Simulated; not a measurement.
# Bands by layer and vacuum level of the (111) face of PbO2 (18-atom slab), part 2 of 3

How far below the vacuum do the levels of the (111) face of PbO2 (18-atom slab) lie, and where along the normal do they sit? Spin–orbit coupling is left out of the bands unless a step names it.

DFT, LDA, plane-wave PAW, default files, scalar-relativistic.

So far. Step 2 (The crystal that the slab is cut from): At this lattice the functional leaves a pressure of -10.2 GPa, which narrows the bands against the functional's own equilibrium. At the Fermi level the DOS is 0.29 states/eV a cell, and on the broadened curves O 2p holds 93 % of the total there.

## (4) Bands by layer

The main run: bands along the zone's path, each state's share in the top and middle regions, the DOS and the planar potential.

The input, input.yaml:

```yaml
crystal:
  lattice:
    - [3.8211937318, 0.0, 0.0]
    - [1.9105968659, 3.3092508445, 0.0]
    - [0.0, 0.0, 31.159953894]
  atoms:
    - { symbol: O, position: [0.6666666667, 0.6666666667, 0.7640619279] }
    - { symbol: Pb, position: [0.0, 0.0, 0.7399158703] }
    - { symbol: O, position: [0.3333333333, 0.3333333333, 0.7169124006] }
    - { symbol: O, position: [0.0, 0.0, 0.6684828679] }
    - { symbol: Pb, position: [0.3333333333, 0.3333333333, 0.645610458] }
    - { symbol: O, position: [0.6666666667, 0.6666666667, 0.6219879302] }
    - { symbol: O, position: [0.3333333333, 0.3333333333, 0.575096187] }
    - { symbol: Pb, position: [0.6666666667, 0.6666666667, 0.550064124] }
    - { symbol: O, position: [0.0, 0.0, 0.525032062] }
    - { symbol: O, position: [0.6666666667, 0.6666666667, 0.474967938] }
    - { symbol: Pb, position: [0.0, 0.0, 0.449935876] }
    - { symbol: O, position: [0.3333333333, 0.3333333333, 0.424903813] }
    - { symbol: O, position: [0.0, 0.0, 0.3780120698] }
    - { symbol: Pb, position: [0.3333333333, 0.3333333333, 0.354389542] }
    - { symbol: O, position: [0.6666666667, 0.6666666667, 0.3315171321] }
    - { symbol: O, position: [0.3333333333, 0.3333333333, 0.2830875994] }
    - { symbol: Pb, position: [0.6666666667, 0.6666666667, 0.2600841297] }
    - { symbol: O, position: [0.0, 1.0, 0.2359380721] }
kpoints:
  mp_grid: { grid: [12, 12, 1] }
scf:
  occupations: { method: fermi_dirac, width: 0.05 }
  n_extra_bands: 14
hamiltonian:
  xc: lda
  pseudopotentials: { kind: paw }
output:
  forces: true
  write_potential: true
  volumetric_format: []
  dos:
    projected:
      site_lists:
        layer_1: [0]
        layer_2: [1]
        layer_3: [2]
        middle: [8, 9]
        other_layers: [3, 4, 5, 6, 7, 10, 11, 12, 13, 14, 15, 16, 17]
    de: 0.05
    e_range: [-30, 12]
    method: { smearing: { sigma: 0.15, scheme: gaussian } }
  eigenstates:
    kpoints:
      - [-0.33333333, 0.33333333, 0.0]
      - [-0.375, 0.3125, 0.0]
      - [-0.41666667, 0.29166667, 0.0]
      - [-0.45833333, 0.27083333, 0.0]
      - [0.5, 0.25, 0.0]
      - [0.45833333, 0.22916667, 0.0]
      # [... 30 more points ...]
      - [-0.375, 0.25, 0.0]
      - [-0.35416667, 0.29166667, 0.0]
    e_range: [-8.0, 4.0]
    unfold:
      supercell_matrix: [[1, 0, 0], [0, 1, 0], [0, 0, 1]]
      layers:
        axis: 3
        edges: [0.107568, 0.307303, 0.428634, 0.571366, 0.692696, 0.892431]
```

Command:

```console
dft run input.yaml --threads 4 --pin off --max-ram 14336MiB --backend cpu --events-out ev --progress --plain --runs-dir out
```

Numbers of over 12 decimals in the logs are rounded to 6 here.

Output:

```text
[...]
Crystal: 18 atoms, lattice volume = 394.027 Å³
Basis set: ecut = 420 eV, 7713 PW (Γ)
Bands: 92, of which v1, the nominal top of the filled ones, is band 78 counted from 1 (77 counted from 0)
Symmetry: 12 space group operations
[...]
k-points: 19 of 144
[...]
SCF iter   1: F=—  HF=-76259.658181 eV  |F-HF|=—  |Δ(HF+E_count)|=         —  Δρ=1.48e-2  dr2=1.13e0  ethr=1.77e-3  ⟨swp⟩=8.2  Hψ=8538  notcnv=0  defer=25
[...]
SCF iter   9: F=-76259.446787 eV  HF=-76259.446787 eV  |F-HF|=3.15e-8  |Δ(HF+E_count)|=   5.01e-8  Δρ=2.51e-6  dr2=5.17e-8  ethr=6.41e-11  ⟨swp⟩=24.5  Hψ=18736  notcnv=0
SCF 1 converged in 9 iterations: F = -76259.446787 eV  dr2 = 5.17e-8
[...]
SCF converged after 9 iterations
Free energy (F): -76259.446787 eV
[...]
Internal energy: -76259.412368 eV  (E = F + TS)
E sigma→0 (E₀):  -76259.429578 eV
Entropy (-TS):   -0.034419 eV (-1.912 meV/atom)
Fermi energy:    2.730669 eV
[...]
--- Forces (eV/Å), atoms counted from 1 ---
  atom   1  O      0.00000000    -0.00000000     0.00366915
  atom   2  Pb    -0.00000000    -0.00000000     0.00324130
  atom   3  O     -0.00000000     0.00000000    -0.00544046
  atom   4  O      0.00000000    -0.00000000    -0.01352729
  atom   5  Pb     0.00000000    -0.00000000     0.02169957
  atom   6  O     -0.00000000     0.00000000     0.00202324
  atom   7  O     -0.00000000    -0.00000000    -0.57402769
  atom   8  Pb    -0.00000000     0.00000000    -0.30370476
  atom   9  O      0.00000000     0.00000000    -0.02220949
  atom  10  O     -0.00000000    -0.00000000     0.02220949
  atom  11  Pb     0.00000000    -0.00000000     0.30370476
  atom  12  O      0.00000000     0.00000000     0.57402769
  atom  13  O     -0.00000000    -0.00000000    -0.00202324
  atom  14  Pb    -0.00000000     0.00000000    -0.02169957
  atom  15  O      0.00000000     0.00000000     0.01352729
  atom  16  O     -0.00000000    -0.00000000     0.00544046
  atom  17  Pb    -0.00000000     0.00000000    -0.00324130
  atom  18  O     -0.00000000     0.00000000    -0.00366915
  max |Σ_I F_I| component: 1.79e-16 eV/Å
--- Band table (eV; the first three rows and the last of 19) ---
  k-point 0: bands = [... 74 lower, 1.4885, 1.5174, 1.5174, 1.8217, 1.9897, 2.1196, 2.9714, 4.0515, ... 10 higher]
  k-point 1: bands = [... 74 lower, 1.7207, 1.7210, 1.8537, 1.9121, 2.2470, 2.4582, 3.0910, 4.0845, ... 10 higher]
  k-point 2: bands = [... 74 lower, 1.9675, 1.9760, 2.0627, 2.1278, 2.9948, 3.1529, 3.4880, 4.2159, ... 10 higher]
  k-point 18: bands = [... 74 lower, 2.4470, 2.4470, 2.6085, 2.6085, 4.8783, 4.8783, 4.9405, 4.9405, ... 10 higher]
```

It took 45 s on 4 threads of Arm Neoverse V1, shared host; peak memory 1.6 GiB.

This step gave:

* share of occupied states in no projected shell: 0.0043 of the occupied states in the window
* DOS at the Fermi level: 4.577 states/eV/cell

A(k,E), total over k along the path and E. Zero: Fermi level.

Values in eV⁻¹, 12 rows by 16 columns, each cell a mean:
```
 5.1  5.6  5.3  3.1  2.2  1.8  1.5  1.6  2.0  2.5  3.4  4.0  3.9  4.4  4.9  5.0
 0.4  0.4  1.2  3.4  2.3  1.2  1.2  1.2  1.4  3.1  3.0  1.6  1.2  0.7  0.4  0.4
 0.9  1.0  0.7  0.6  2.3  2.0  1.3  1.4  2.7  1.4  0.6  0.7  0.8  0.9  0.9  0.9
11.7 10.8  9.7  8.5  6.3  4.5  3.1  3.6  5.3  7.7  9.6 10.5 10.5 10.6 10.6 11.8
 1.7  3.8  5.8  7.6  9.9 12.6 14.9 14.0 10.7  8.7  6.9  6.1  6.0  5.4  4.3  1.8
 5.8  4.5  4.3  4.2  5.1  7.5  8.6  8.4  7.2  4.4  2.9  2.3  2.1  2.3  3.9  5.7
 4.9  5.3  5.2  6.8  8.3  8.8  9.6  9.4  7.7  6.9  6.2  5.3  4.8  5.4  5.4  4.7
 4.7  5.6  5.8  4.6  3.9  3.8  2.3  2.9  4.6  5.8  5.8  5.3  5.5  5.1  4.8  4.7
 4.2  3.1  2.5  2.1  2.0  1.1  1.3  1.2  1.6  1.3  2.3  4.0  4.3  4.3  4.1  4.2
 0.2  0.3  0.3  1.6  1.6  1.5  1.3  1.4  1.5  1.9  1.2  0.3  0.3  0.3  0.2  0.2
 0.1  0.2  1.8  2.1  1.5  1.6  2.0  1.7  1.5  1.7  2.1  2.1  1.6  0.8  0.2  0.1
 1.3  3.2  2.6  1.8  2.0  1.1  0.3  0.6  1.6  1.9  1.8  2.2  2.3  2.8  2.9  1.3
```
Columns: k along the path (Å⁻¹) from 0 to 2.59; rows upwards: E (eV) from -7.7 to 2.55.

A(k,E), top over k along the path and E. Zero: Fermi level.

Ten even steps from '0' (0.01 eV⁻¹) to '9' (4.14 eV⁻¹), each cell a mean:
```
221100000000000000000000011122
222332000000000000002333333222
000002310000000000231000000000
000000022000000012100000000000
000000001100000120000000000000
332211000110001200001122222333
555555543222222224566655554455
111222345554345565443333333211
001122233468986432211111111100
222221221233333211100000000112
221111112333333332110000001222
222212223233333333321111112222
122222222222112222233333322211
111222111111011111122222222221
221111100000000100111111111112
000000000000000010000011111100
000000000010000000000000000000
000000000000000000000000000000
000000000000000001010000000000
000001100000000000011100000000
000111100000000000001111110000
012110000000000000001111111210
```
Columns: k along the path (Å⁻¹) from 0 to 2.59; rows upwards: E (eV) from -7.7 to 2.55.

A(k,E), middle over k along the path and E. Zero: Fermi level.

Values in eV⁻¹, 12 rows by 16 columns, each cell a mean:
```
1.49 1.52 1.40 0.87 0.58 0.50 0.39 0.43 0.54 0.68 0.94 1.02 1.01 1.22 1.46 1.50
0.09 0.10 0.24 0.78 0.71 0.45 0.44 0.44 0.50 0.81 0.68 0.49 0.44 0.26 0.11 0.09
0.14 0.18 0.16 0.12 0.40 0.42 0.29 0.31 0.50 0.25 0.12 0.14 0.15 0.16 0.16 0.14
2.63 2.28 1.98 1.63 1.10 0.63 0.37 0.45 0.79 1.30 1.83 2.06 2.08 2.10 2.17 2.65
0.47 1.05 1.48 1.88 2.40 2.77 2.96 2.90 2.55 2.27 1.80 1.60 1.60 1.47 1.21 0.49
1.24 0.94 0.99 1.01 1.24 1.93 2.45 2.29 1.79 1.09 0.72 0.57 0.54 0.57 0.91 1.22
1.13 1.25 1.18 1.54 2.11 2.37 2.51 2.48 2.03 1.65 1.37 1.17 1.10 1.23 1.20 1.09
1.06 1.42 1.58 1.34 1.07 0.93 0.58 0.72 1.17 1.53 1.51 1.39 1.38 1.32 1.23 1.11
1.27 0.84 0.62 0.54 0.49 0.24 0.31 0.28 0.34 0.34 0.67 1.05 1.12 1.11 1.07 1.24
0.06 0.07 0.09 0.37 0.36 0.39 0.32 0.35 0.37 0.42 0.30 0.07 0.07 0.07 0.07 0.06
0.04 0.05 0.44 0.52 0.40 0.32 0.51 0.41 0.32 0.46 0.48 0.48 0.41 0.24 0.05 0.04
0.28 0.80 0.68 0.42 0.52 0.39 0.13 0.23 0.49 0.45 0.46 0.60 0.56 0.66 0.69 0.27
```
Columns: k along the path (Å⁻¹) from 0 to 2.59; rows upwards: E (eV) from -7.7 to 2.55.

Peaks of A(k,E) at the labelled points: for each region the eleven nearest the zero at most, each over 6 % of that point's highest, and the highest may be left out; weight and spread sum the levels within three half widths or 0.3 eV, so near peaks share levels. Peaks of the spectral function, the first 40 of 96 rows:

| point | weight on | E (eV) | A (1/eV) | weight near the peak | rms spread of levels (eV) |
| --- | --- | --- | --- | --- | --- |
| K | total | -3.48 | 10.24 | 3 | 0.044 |
| K | total | -2.84 | 10.68 | 3 | 0.039 |
| K | total | -2.3 | 9.875 | 4 | 0.159 |
| K | total | -1.88 | 9.756 | 3 | 0.061 |
| K | total | -0.66 | 15.82 | 7 | 0.095 |
| K | total | -0.52 | 16.53 | 10 | 0.148 |
| K | total | -0.48 | 16.53 | 10 | 0.148 |
| K | total | -0.3 | 14.76 | 9 | 0.152 |
| K | total | -0.14 | 11.09 | 5 | 0.094 |
| K | total | 2.18 | 14.14 | 4 | 0.031 |
| K | total | 2.62 | 8.396 | 2 | 0.007 |
| K | top | -4.56 | 0.878 | 0.477 | 0.135 |
| K | top | -4.28 | 1.358 | 0.702 | 0.183 |
| K | top | -4.1 | 1.132 | 0.513 | 0.101 |
| K | top | -3.52 | 1.716 | 0.549 | 0.047 |
| K | top | -2.86 | 2.079 | 0.612 | 0.041 |
| K | top | -2.3 | 1.878 | 0.689 | 0.135 |
| K | top | -1.88 | 1.829 | 0.499 | 0.051 |
| K | top | -0.46 | 3.2 | 1.284 | 0.122 |
| K | top | -0.12 | 3.408 | 0.981 | 0.067 |
| K | top | 2.14 | 3.723 | 0.942 | 0.006 |
| K | top | 2.62 | 0.508 | 0.101 | 0.007 |
| K | middle | -4.3 | 1.259 | 1.535 | 0.175 |
| K | middle | -4.1 | 1.163 | 0.394 | 0.101 |
| K | middle | -3.48 | 2.947 | 0.867 | 0.044 |
| K | middle | -2.86 | 2.261 | 0.661 | 0.041 |
| K | middle | -2.3 | 1.651 | 0.835 | 0.177 |
| K | middle | -1.98 | 2.098 | 0.774 | 0.064 |
| K | middle | -1.88 | 2.192 | 0.774 | 0.064 |
| K | middle | -0.68 | 5.765 | 1.657 | 0.06 |
| K | middle | -0.32 | 3.812 | 1.385 | 0.106 |
| K | middle | 2.2 | 5.553 | 1.414 | 0.006 |
| K | middle | 2.62 | 0.569 | 0.09 | 0.007 |
| Γ | total | -2.58 | 13.55 | 8 | 0.182 |
| Γ | total | -2.4 | 13.1 | 7 | 0.165 |
| Γ | total | -2.14 | 12.29 | 5 | 0.128 |
| Γ | total | -1.48 | 26.53 | 14 | 0.131 |
| Γ | total | -1.24 | 20.78 | 10 | 0.105 |
| Γ | total | -0.9 | 6.876 | 3 | 0.122 |
| Γ | total | -0.74 | 6.869 | 3 | 0.122 |

The DOS has structure finer than the step of the table below, so its rows give means over 1 eV, whole bins alone (the curve runs from -20.4 to 6.67 eV). Peaks (eV: height): total -17.6: 21.8, -15.3: 103, -0.5: 25.9; O 2p -2.9: 12.2, -0.5: 25.1, 2.1: 5.51; Pb 6s -17.8: 0.871, -8.1: 3.26, 2.1: 3.47, 2.6: 3.67; Pb 6p -17.5: 2.06, -3.0: 2.22, 5.8: 3.27, 6.4: 5.19; O 2s -17.6: 12.8, -16.7: 6.63, -14.0: 6.01.

Table of DOS by E, zero at the Fermi level; means over each step; values in states/eV/cell:

| E (eV) | total | O 2p | Pb 6s | Pb 6p | O 2s | Pb 5d |
| --- | --- | --- | --- | --- | --- | --- |
| -19 | 0.120 | 5.8e-4 | 0.0276 | 0.0110 | 0.0800 | 7.4e-4 |
| -18 | 9.83 | 0.0692 | 0.586 | 0.999 | 5.93 | 2.22 |
| -17 | 12.9 | 0.0895 | 0.114 | 1.25 | 7.56 | 3.89 |
| -16 | 9.81 | 0.198 | 0.0158 | 0.0746 | 0.610 | 8.91 |
| -15 | 38.9 | 0.454 | 0.0559 | 0.290 | 1.34 | 36.8 |
| -14 | 11.6 | 0.111 | 0.112 | 0.256 | 4.12 | 6.99 |
| -13 | 0.759 | 0.00304 | 9.7e-4 | 0.00886 | 0.322 | 0.422 |
| -12 | 0 | 0 | 0 | 0 | 0 | 0 |
| -11 | 0 | 0 | 0 | 0 | 0 | 0 |
| -10 | 0 | 0 | 0 | 0 | 0 | 0 |
| -9 | 0.0662 | 0.0286 | 0.0364 | 4.8e-5 | 4.8e-4 | 6.5e-4 |
| -8 | 4.82 | 2.03 | 2.61 | 0.00771 | 0.142 | 0.0288 |
| -7 | 4.21 | 1.66 | 2.17 | 0.0106 | 0.349 | 0.0134 |
| -6 | 1.75 | 0.677 | 0.855 | 0.00557 | 0.203 | 0.00267 |
| -5 | 3.53 | 2.36 | 0.354 | 0.621 | 0.131 | 0.0317 |
| -4 | 9.81 | 7.38 | 0.164 | 1.76 | 0.281 | 0.111 |
| -3 | 12.7 | 10.2 | 0.0995 | 1.84 | 0.342 | 0.131 |
| -2 | 8.07 | 6.94 | 0.0465 | 0.702 | 0.177 | 0.104 |
| -1 | 18.3 | 17.4 | 0.0491 | 0.287 | 0.0913 | 0.245 |
| 0 | 9.33 | 8.93 | 0.127 | 0.0776 | 0.0397 | 0.0772 |
| 1 | 1.77 | 1.08 | 0.512 | 0.0707 | 0.0762 | 0.00390 |
| 2 | 7.52 | 4.39 | 2.76 | 0.0926 | 0.0920 | 0.0127 |
| 3 | 2.10 | 1.21 | 0.825 | 0.00726 | 0.0186 | 0.00188 |
| 4 | 0 | 0 | 0 | 0 | 0 | 0 |
| 5 | 0.261 | 0.0137 | 0.0131 | 0.180 | 0.0330 | 1.2e-4 |
| 6 | 5.16 | 0.496 | 0.186 | 3.50 | 0.519 | 0.00467 |

Simulated valence spectra by photon energy, shown to 13 eV, since a deeper line would dwarf them at some energies; the 100 % can be that line's tail at the edge; this run's widths, added to any smearing of the DOS itself: Gaussian 0.15 eV, Lorentzian 0.2 eV plus 0.05 an eV of depth. Table of intensity by binding energy, zero at the Fermi level; values in % of the maximum within 13 eV:

| binding energy (eV) | 21.2 eV | 100 eV | 1486.7 eV | 2150 eV | 5414.7 eV |
| --- | --- | --- | --- | --- | --- |
| -1.0 | 2.32 | 2.51 | 2.21 | 2.07 | 2.04 |
| -0.5 | 4.89 | 5.09 | 2.96 | 2.65 | 2.53 |
| 0.0 | 30.7 | 31.0 | 9.09 | 7.12 | 5.82 |
| 0.5 | 99.2 | 99.2 | 25.5 | 19.1 | 14.6 |
| 1.0 | 75.8 | 74.2 | 24.3 | 19.3 | 16.2 |
| 1.5 | 48.1 | 46.7 | 18.9 | 15.8 | 14.4 |
| 2.0 | 33.9 | 32.6 | 15.3 | 13.1 | 13.1 |
| 2.5 | 41.3 | 39.4 | 19.3 | 16.8 | 17.7 |
| 3.0 | 50.1 | 47.3 | 23.8 | 20.9 | 22.7 |
| 3.5 | 44.0 | 41.7 | 23.1 | 20.6 | 22.9 |
| 4.0 | 34.5 | 31.9 | 20.3 | 18.5 | 21.4 |
| 4.5 | 25.6 | 22.9 | 17.1 | 15.9 | 19.1 |
| 5.0 | 11.7 | 11.0 | 12.0 | 11.5 | 14.3 |
| 5.5 | 5.71 | 6.31 | 10.7 | 10.5 | 13.4 |
| 6.0 | 5.65 | 6.61 | 13.0 | 12.9 | 17.2 |
| 6.5 | 7.02 | 8.15 | 16.9 | 16.8 | 23.4 |
| 7.0 | 8.66 | 9.79 | 20.6 | 20.7 | 29.6 |
| 7.5 | 9.64 | 10.5 | 22.5 | 22.9 | 33.5 |
| 8.0 | 8.89 | 9.39 | 21.8 | 22.4 | 32.7 |
| 8.5 | 4.61 | 5.48 | 15.8 | 16.2 | 21.6 |
| 9.0 | 1.66 | 3.11 | 12.5 | 12.6 | 14.3 |
| 9.5 | 0.899 | 2.72 | 13.1 | 13.2 | 14.0 |
| 10.0 | 0.606 | 2.84 | 15.1 | 15.2 | 15.7 |
| 10.5 | 0.452 | 3.22 | 18.3 | 18.3 | 18.7 |
| 11.0 | 0.357 | 3.88 | 22.8 | 22.9 | 23.3 |
| 11.5 | - | 4.93 | 29.8 | 29.9 | 30.2 |
| 12.0 | - | 6.70 | 41.0 | 41.1 | 41.4 |
| 12.5 | - | 9.99 | 61.4 | 61.6 | 61.8 |

Maxima picked by a test of local sharpness, so broad peaks and shoulders can be missing; peaks within 0.45 eV of a curve's cut are left out. Valence peaks, by row:

| photon energy (eV) | binding energy (eV) | height (% of the maximum within 13 eV) | main shell | its share (%) |
| --- | --- | --- | --- | --- |
| 21.2 | 7.6 | 9.703 | O 2p | 87.16 |
| 21.2 | 3 | 50.25 | O 2p | 93.73 |
| 21.2 | 0.55 | 100 | O 2p | 99.55 |
| 100 | 15.3 | 156.7 | Pb 5d | 94.49 |
| 100 | 3 | 47.48 | O 2p | 94.01 |
| 100 | 0.5 | 100 | O 2p | 98.31 |
| 1487 | 15.35 | 1095 | Pb 5d | 98.44 |
| 1487 | 7.65 | 22.65 | Pb 6s | 51.62 |
| 1487 | 3.1 | 23.96 | Pb 5d | 31.07 |
| 1487 | 0.65 | 26.22 | O 2p | 52.68 |
| 2150 | 15.35 | 1115 | Pb 5d | 98.81 |
| 2150 | 7.7 | 23.15 | Pb 6s | 56.9 |
| 2150 | 3.1 | 21.03 | Pb 5d | 36.23 |
| 2150 | 0.7 | 20 | Pb 5d | 54.29 |
| 5415 | 15.35 | 1135 | Pb 5d | 99.12 |
| 5415 | 7.7 | 34.01 | Pb 6s | 73.28 |
| 5415 | 3.35 | 23.17 | Pb 6p | 47.35 |
| 5415 | 1 | 16.17 | Pb 5d | 70.59 |

(Part 2 of 3 ends here.)

[Logs are printed without paths, hosts, clocks, repeated set-up lines and the standing remarks that a program may print on its own settings, such as how far it seeks lower states.]

[Hosts, paths, dates, database ids (printed as entryN), source tags and the programs' standing remarks are cut or masked in the printed files.]

[Maps of the electrostatic potential energy from the program leave out the sawtooth potential of an applied field or a dipole correction, so their vacuum need not be flat; work functions include it.]
